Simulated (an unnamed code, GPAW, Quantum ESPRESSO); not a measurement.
# Monolayer T-TiI2: surface electronic structure, part 4 of 7

Aim: the bands that angle-resolved photoemission would see on monolayer T-TiI2, and the vacuum level. Spin–orbit coupling is left out of the bands unless a step names it.

unnamed code, Quantum ESPRESSO 7.5 and GPAW 26.7.0; DFT, LDA, plane-wave PAW, default files, scalar-relativistic (the session's first sound run).

So far, work function, upper face (eV): step 3 (relaxation, LDA) 3.72; step 4 (bands by layer, LDA) 3.72; step 5 (with PBEsol) 3.51.

## (6) The same cell in Quantum ESPRESSO

This step: DFT, LDA, plane waves, ultrasoft GBRV pseudopotentials, scalar-relativistic (Quantum ESPRESSO 7.5).

The main run's cell is run in Quantum ESPRESSO, with other potentials, to see which digits hang on the program.

scf.in

```
&control
  calculation = 'scf'
  prefix = 'pes'
  outdir = './tmp'
  pseudo_dir = './pp'
  tprnfor = .true.
/
&system
  ibrav = 0
  nat = 3
  ntyp = 2
  ecutwfc = 40.0
  ecutrho = 200.0
  occupations = 'smearing'
  nbnd = 21
  smearing = 'fd'
  degauss = 0.00367
/
&electrons
  conv_thr = 1.8e-08
  mixing_beta = 0.3
  electron_maxstep = 120
  mixing_mode = 'local-TF'
/
ATOMIC_SPECIES
I 126.9045 i_lda_v1.uspp.F.UPF
Ti 47.8670 ti_lda_v1.4.uspp.F.UPF
CELL_PARAMETERS angstrom
 3.860439905 -0.000000000 0.000000000
 -1.930219952 3.343239027 0.000000000
 0.000000000 0.000000000 18.526505785
ATOMIC_POSITIONS crystal
I 0.333333333 0.666666667 0.589723053
Ti -0.000000000 -0.000000000 0.500000000
I 0.666666667 0.333333333 0.410276947
K_POINTS automatic
12 12 1 0 0 0
```

The run is started by

```
$ OMP_NUM_THREADS=1 mpirun -n 4 pw.x -nk 4 -in scf.in > scf.out
```

Output:

```text
Program PWSCF v.7.5 starts

     This program is part of the open-source Quantum ESPRESSO suite
     for quantum simulation of materials; please cite
         "P. Giannozzi et al., J. Phys.:Condens. Matter 21 395502 (2009);
         "P. Giannozzi et al., J. Phys.:Condens. Matter 29 465901 (2017);
         "P. Giannozzi et al., J. Chem. Phys. 152 154105 (2020);
          URL
     in publications or presentations arising from this work. More details at

     Parallel version (MPI & OpenMP), running on       4 processor cores
     Number of MPI processes:                 4
     Threads/MPI process:                     1

     MPI processes distributed on     1 nodes
     98209 MiB available memory on the printing compute node when the environment starts

     Current dimensions of program PWSCF are:
     Max number of different atomic species (ntypx) = 10
     Max number of k-points (npk) =  40000
     Max angular momentum in pseudopotentials (lmaxx) =  4
     Message from routine setup:
     using ibrav=0 with symmetry is DISCOURAGED, use correct ibrav instead

     K-points division:     npool     =       4
     Subspace diagonalization in iterative solution of the eigenvalue problem:
     a serial algorithm will be used

     G-vector sticks info
     --------------------
     sticks:   dense  smooth     PW     G-vecs:    dense   smooth      PW
     Sum         745     583    169                77257    55203    8789

     Using Slab Decomposition

     bravais-lattice index     =            0
     lattice parameter (alat)  =       7.2952  a.u.
     unit-cell volume          =    1613.5943 (a.u.)^3
     number of atoms/cell      =            3
     number of atomic types    =            2
     number of electrons       =        26.00
     number of Kohn-Sham states=           21
     kinetic-energy cutoff     =      40.0000  Ry
     charge density cutoff     =     200.0000  Ry
     scf convergence threshold =      1.8E-08
     mixing beta               =       0.3000
     number of iterations used =            8  local-TF  mixing
     Exchange-correlation=  SLA  PZ   NOGX NOGC
                           (   1   1   0   0   0   0   0)

     celldm(1)=   7.295174  celldm(2)=   0.000000  celldm(3)=   0.000000
     celldm(4)=   0.000000  celldm(5)=   0.000000  celldm(6)=   0.000000

     crystal axes: (cart. coord. in units of alat)
               a(1) = (   1.000000  -0.000000   0.000000 )
               a(2) = (  -0.500000   0.866025   0.000000 )
               a(3) = (   0.000000   0.000000   4.799066 )

     reciprocal axes: (cart. coord. in units 2 pi/alat)
               b(1) = (  1.000000  0.577350 -0.000000 )
               b(2) = (  0.000000  1.154701 -0.000000 )
               b(3) = ( -0.000000 -0.000000  0.208374 )

     PseudoPot. # 1 for I  read from file:
     ./pp/i_lda_v1.uspp.F.UPF
     Pseudo is Ultrasoft + core correction, Zval =  7.0
     Generated by new atomic code, or converted to UPF format
     Using radial grid of  893 points,  6 beta functions with:
                l(1) =   0
                l(2) =   0
                l(3) =   1
                l(4) =   1
                l(5) =   2
                l(6) =   2
     Q(r) pseudized with  8 coefficients,  rinner =    1.500   1.500   1.500
                                                       1.500   1.500

     PseudoPot. # 2 for Ti read from file:
     ./pp/ti_lda_v1.4.uspp.F.UPF
     Pseudo is Ultrasoft + core correction, Zval = 12.0
     Generated by new atomic code, or converted to UPF format
     Using radial grid of  851 points,  6 beta functions with:
                l(1) =   0
                l(2) =   0
                l(3) =   1
                l(4) =   1
                l(5) =   2
                l(6) =   2
     Q(r) pseudized with  6 coefficients,  rinner =    1.000   1.000   1.000
                                                       1.000   1.000

     atomic species   valence    mass     pseudopotential
     I                 7.00   126.90450     I ( 1.00)
     Ti               12.00    47.86700     Ti( 1.00)

     12 Sym. Ops., with inversion, found

   Cartesian axes

     site n.     atom                  positions (alat units)
         1        I      tau(   1) = (  -0.0000000   0.5773503   2.8301198  )
         2        Ti     tau(   2) = (   0.0000000   0.0000000   2.3995330  )
         3        I      tau(   3) = (   0.5000000   0.2886751   1.9689461  )

     number of k points=    19  Fermi-Dirac smearing, width (Ry)=  0.0037
                       cart. coord. in units 2pi/alat
        k(    1) = (   0.0000000   0.0000000   0.0000000), wk =   0.0138889
        k(    2) = (   0.0000000   0.0962250   0.0000000), wk =   0.0833333
        k(    3) = (   0.0000000   0.1924501   0.0000000), wk =   0.0833333
        k(    4) = (   0.0000000   0.2886751   0.0000000), wk =   0.0833333
        k(    5) = (   0.0000000   0.3849002   0.0000000), wk =   0.0833333
        k(    6) = (   0.0000000   0.4811252   0.0000000), wk =   0.0833333
        k(    7) = (   0.0000000  -0.5773503   0.0000000), wk =   0.0416667
        k(    8) = (   0.0833333   0.1443376   0.0000000), wk =   0.0833333
        k(    9) = (   0.0833333   0.2405626   0.0000000), wk =   0.1666667
        k(   10) = (   0.0833333   0.3367877   0.0000000), wk =   0.1666667
        k(   11) = (   0.0833333   0.4330127   0.0000000), wk =   0.1666667
        k(   12) = (   0.0833333   0.5292377   0.0000000), wk =   0.1666667
        k(   13) = (   0.1666667   0.2886751   0.0000000), wk =   0.0833333
        k(   14) = (   0.1666667   0.3849002   0.0000000), wk =   0.1666667
        k(   15) = (   0.1666667   0.4811252   0.0000000), wk =   0.1666667
        k(   16) = (   0.1666667   0.5773503   0.0000000), wk =   0.0833333
        k(   17) = (   0.2500000   0.4330127   0.0000000), wk =   0.0833333
        k(   18) = (   0.2500000   0.5292377   0.0000000), wk =   0.1666667
        k(   19) = (   0.3333333   0.5773503   0.0000000), wk =   0.0277778

     Dense  grid:    77257 G-vectors     FFT dimensions: (  36,  36, 160)

     Smooth grid:    55203 G-vectors     FFT dimensions: (  30,  30, 144)

     Check: negative core charge=   -0.000003

     Initial potential from superposition of free atoms

     starting charge      24.9998, renormalised to      26.0000

     negative rho (up, down):  3.742E-03 0.000E+00
     Starting wfcs are   18 randomized atomic wfcs +    3 random wfcs

[...]
Davidson diagonalization with overlap
     ethr =  2.68E-06,  avg # of iterations =  5.5

     negative rho (up, down):  4.279E-03 0.000E+00

     total energy              =    -248.76326203 Ry
     estimated scf accuracy    <       0.00135066 Ry

     iteration # 11     ecut=    40.00 Ry     beta= 0.30
     Davidson diagonalization with overlap
     ethr =  2.68E-06,  avg # of iterations =  5.1

     negative rho (up, down):  3.636E-03 0.000E+00

     total energy              =    -248.76335385 Ry
     estimated scf accuracy    <       0.00032937 Ry

     iteration # 12     ecut=    40.00 Ry     beta= 0.30
     Davidson diagonalization with overlap
     ethr =  1.27E-06,  avg # of iterations =  2.1

     negative rho (up, down):  3.297E-03 0.000E+00

     total energy              =    -248.76341113 Ry
     estimated scf accuracy    <       0.00000766 Ry

     iteration # 13     ecut=    40.00 Ry     beta= 0.30
     Davidson diagonalization with overlap
     ethr =  2.95E-08,  avg # of iterations =  4.1

     negative rho (up, down):  3.103E-03 0.000E+00

     total energy              =    -248.76340967 Ry
     estimated scf accuracy    <       0.00001987 Ry

     iteration # 14     ecut=    40.00 Ry     beta= 0.30
     Davidson diagonalization with overlap
     ethr =  2.95E-08,  avg # of iterations =  3.7

     negative rho (up, down):  3.131E-03 0.000E+00

     total energy              =    -248.76341163 Ry
     estimated scf accuracy    <       0.00000070 Ry

     iteration # 15     ecut=    40.00 Ry     beta= 0.30
     Davidson diagonalization with overlap
     ethr =  2.69E-09,  avg # of iterations =  3.7

     negative rho (up, down):  3.136E-03 0.000E+00

     total energy              =    -248.76341183 Ry
     estimated scf accuracy    <       0.00000003 Ry

     iteration # 16     ecut=    40.00 Ry     beta= 0.30
     Davidson diagonalization with overlap
     ethr =  1.34E-10,  avg # of iterations =  4.3

     negative rho (up, down):  3.147E-03 0.000E+00

     End of self-consistent calculation

          k = 0.0000 0.0000 0.0000 (  6977 PWs)   bands (ev):

   -56.4079 -33.0404 -33.0404 -32.9379 -14.5523 -13.9097  -5.5154  -3.0684
    -3.0371  -3.0371  -1.5773  -1.5773   0.4392   0.4392   0.5611   2.2605
     2.2605   3.0928   3.8462   3.9212   4.0345

          k = 0.0000 0.0962 0.0000 (  6945 PWs)   bands (ev):

   -56.4078 -33.0430 -33.0409 -32.9372 -14.4990 -13.8816  -5.4472  -3.4857
    -3.0447  -2.7666  -2.0533  -1.7293   0.4286   0.5687   0.6832   2.0042
     2.2166   3.3009   3.9438   4.1834   4.3912

          k = 0.0000 0.1925 0.0000 (  6907 PWs)   bands (ev):

   -56.4073 -33.0504 -33.0426 -32.9353 -14.3471 -13.8030  -5.2573  -3.9984
    -3.0699  -3.0142  -2.6826  -2.0619   0.2960   0.8213   0.9210   1.7366
     2.1532   3.7252   4.2010   4.5768   4.9952

          k = 0.0000 0.2887 0.0000 (  6897 PWs)   bands (ev):

   -56.4066 -33.0604 -33.0448 -32.9327 -14.1222 -13.6924  -5.0266  -4.5405
    -3.9192  -3.1161  -2.8038  -2.4077   0.0955   1.0226   1.1277   1.8108
     2.1685   4.1318   4.4039   4.9231   5.0350

          k = 0.0000 0.3849 0.0000 (  6865 PWs)   bands (ev):

   -56.4059 -33.0703 -33.0470 -32.9301 -13.8695 -13.5807  -5.2709  -4.9202
    -4.2167  -3.1805  -3.0458  -2.6771  -0.0839   1.1392   1.3015   2.1489
     2.2543   3.7996   4.5667   5.0071   5.2285

          k = 0.0000 0.4811 0.0000 (  6880 PWs)   bands (ev):

   -56.4054 -33.0776 -33.0486 -32.9282 -13.6510 -13.5096  -5.7768  -5.1812
    -3.9465  -3.3194  -3.2444  -2.8350  -0.1961   1.2055   1.4233   2.3360
     2.4971   3.4931   4.0795   5.1728   5.5921

          k = 0.0000-0.5774 0.0000 (  6880 PWs)   bands (ev):

   -56.4052 -33.0803 -33.0492 -32.9275 -13.5299 -13.5190  -5.9721  -5.2838
    -3.6880  -3.5454  -3.2723  -2.8848  -0.2342   1.2292   1.4596   2.3672
     2.6113   3.5360   3.8112   4.9661   5.8814

          k = 0.0833 0.1443 0.0000 (  6915 PWs)   bands (ev):

   -56.4074 -33.0479 -33.0422 -32.9359 -14.3963 -13.8282  -5.3176  -3.8475
    -3.0843  -2.7028  -2.6804  -2.0191   0.4871   0.5757   0.9102   1.8356
     2.0806   3.6121   4.1254   4.4639   5.0251

          k = 0.0833 0.2406 0.0000 (  6898 PWs)   bands (ev):

[...]
2.0059   4.0424   4.4238   4.9095   5.3328

          k = 0.0833 0.3368 0.0000 (  6889 PWs)   bands (ev):

[...]
2.1995   4.2808   4.6387   5.1207   5.2827

          k = 0.0833 0.4330 0.0000 (  6884 PWs)   bands (ev):

[...]
2.4651   3.8346   4.5943   5.2980   5.4612

          k = 0.0833 0.5292 0.0000 (  6890 PWs)   bands (ev):

[...]
2.5859   3.7004   4.1891   5.2771   5.8707

          k = 0.1667 0.2887 0.0000 (  6907 PWs)   bands (ev):

[...]
2.1513   4.4864   4.6946   5.3644   5.4379

          k = 0.1667 0.3849 0.0000 (  6908 PWs)   bands (ev):

[...]
2.4327   4.4922   5.0025   5.1841   5.7725

          k = 0.1667 0.4811 0.0000 (  6884 PWs)   bands (ev):

[...]
2.5430   4.1608   4.8324   5.4647   6.1679

          k = 0.1667 0.5774 0.0000 (  6880 PWs)   bands (ev):

   -56.4051 -33.0768 -33.0555 -32.9269 -13.4820 -13.4771  -5.7342  -5.1485
    -3.9629  -3.6754  -3.5631  -3.4825   0.3290   1.2074   1.3219   1.9749
     2.5038   4.1339   4.6148   5.7339   6.0272

          k = 0.2500 0.4330 0.0000 (  6889 PWs)   bands (ev):

   -56.4052 -33.0725 -33.0570 -32.9275 -13.5952 -13.4644  -5.3491  -5.0358
    -4.2026  -3.8180  -3.7125  -3.2660   0.7117   0.8356   1.3255   1.7945
     2.5188   4.6212   4.7789   5.5295   6.1498

          k = 0.2500 0.5292 0.0000 (  6880 PWs)   bands (ev):

   -56.4050 -33.0728 -33.0611 -32.9266 -13.4737 -13.4329  -5.4413  -5.0296
    -4.5073  -3.9631  -3.6284  -3.4431   0.7042   1.0650   1.2544   1.8956
     2.3810   4.4215   5.0441   5.4505   6.7260

          k = 0.3333 0.5774 0.0000 (  6864 PWs)   bands (ev):

   -56.4049 -33.0678 -33.0678 -32.9262 -13.4253 -13.4253  -5.1748  -4.9588
    -4.9588  -4.1530  -3.5268  -3.5268   0.9325   1.0835   1.0835   2.0990
     2.0990   4.4257   5.3882   5.3882   6.3836

     the Fermi energy is     0.6404 ev

!    total energy              =    -248.76341185 Ry
     estimated scf accuracy    <       0.00000001 Ry
     smearing contrib. (-TS)   =      -0.00179655 Ry
     internal energy E=F+TS    =    -248.76161530 Ry

     The total energy is F=E-TS. E is the sum of the following terms:
     one-electron contribution =    -660.69252528 Ry
     hartree contribution      =     332.32540061 Ry
     xc contribution           =    -112.91671289 Ry
     ewald contribution        =     192.52222226 Ry

     convergence has been achieved in  16 iterations

     negative rho (up, down):  3.147E-03 0.000E+00

     Forces acting on atoms (cartesian axes, Ry/au):

     atom    1 type  1   force =     0.00000000    0.00000000    0.00404025
     atom    2 type  2   force =    -0.00000000    0.00000000    0.00000000
     atom    3 type  1   force =    -0.00000000   -0.00000000   -0.00404025

     Total force =     0.005714     Total SCF correction =     0.000117

     XML data file, charge density, pseudopotentials, collected wavefunctions

     Called by init_run:

     Called by electrons:

     Called by c_bands:

     Called by *egterg:

     Called by h_psi:

     General routines

     Parallel routines

=------------------------------------------------------------------------------=
   JOB DONE.
=------------------------------------------------------------------------------=
```

This step gave:

```
free energy  : -3384.5986 eV
Fermi energy : 0.6404 eV
```

## (7) Quantum ESPRESSO: planar potential

pp.x writes the bare plus Hartree potential and average.x takes its planar mean, whose flat part in the vacuum is the vacuum level.

pp.in

```
&inputpp
  prefix = 'pes'
  outdir = './tmp'
  filplot = 'v.dat'
  plot_num = 11
/
```

average.in

```
1
v.dat
1.0
400
3
3.779
```

The run is started by

```
$ OMP_NUM_THREADS=1 pp.x -in pp.in > pp.out
$ OMP_NUM_THREADS=1 average.x < average.in > average.out
```

Output:

```text
[banner, memory and clock lines left out]
Program POST-PROC v.7.5 starts

          URL

     ./tmp/pes.save/

     IMPORTANT: XC functional enforced from input :
     Exchange-correlation= PZ
                           (   1   1   0   0   0   0   0)
     Any further DFT definition will be discarded
     Please, verify this is what you really want

     G-vector sticks info

     Check: negative core charge=   -0.000003

     negative rho (up, down):  3.147E-03 0.000E+00

     Calling punch_plot, plot_num =  11
     Writing data to file  v.dat
     Message from routine chdens:
     namelist plot not found or invalid, exiting
```

Numbers from this step:

```
work function, upper face : 3.737 eV
work function, lower face : 3.737 eV
```

From the Fermi level. The planar mean, electrostatic potential by z:

z (Å), planar mean, electrostatic potential (eV) and a bar from the least value:
```
      0.0        3.7 ##############################
      0.5        3.7 ##############################
      1.0        3.7 ##############################
      1.5        3.7 ##############################
      2.0        3.7 ##############################
      2.5        3.7 ##############################
      3.0        3.7 ##############################
      3.5        3.7 ##############################
      4.0        3.7 ##############################
      4.5        3.7 ##############################
      5.0        3.7 ##############################
      5.5        3.6 ##############################
      6.0        3.2 #############################
      6.5        1.4 ##########################
      7.0       -6.6 ##############
      7.5      -15.6 
      8.0      -12.1 ######
      8.5       -5.1 ################
      9.0       -9.7 #########
      9.5      -10.0 #########
     10.0       -5.0 ################
     10.5      -11.7 ######
     11.0      -15.7 
     11.5       -7.2 #############
     12.0        1.2 ##########################
     12.5        3.2 #############################
     13.0        3.6 ##############################
     13.5        3.7 ##############################
     14.0        3.7 ##############################
     14.5        3.7 ##############################
     15.0        3.7 ##############################
     15.5        3.7 ##############################
     16.0        3.7 ##############################
     16.5        3.7 ##############################
     17.0        3.7 ##############################
     17.5        3.7 ##############################
     18.0        3.7 ##############################
```

[end of part 4 of 7]

[Logs are printed without paths, hosts, clocks, repeated set-up lines and the standing remarks that a program may print on its own settings, such as how far it seeks lower states.]

[Hosts, paths, dates, database ids (printed as entryN), source tags and the programs' standing remarks are cut or masked in the printed files.]

[Maps of the electrostatic potential energy from the unnamed code leave out the sawtooth potential of an applied field or a dipole correction, so their vacuum need not be flat; work functions include it.]
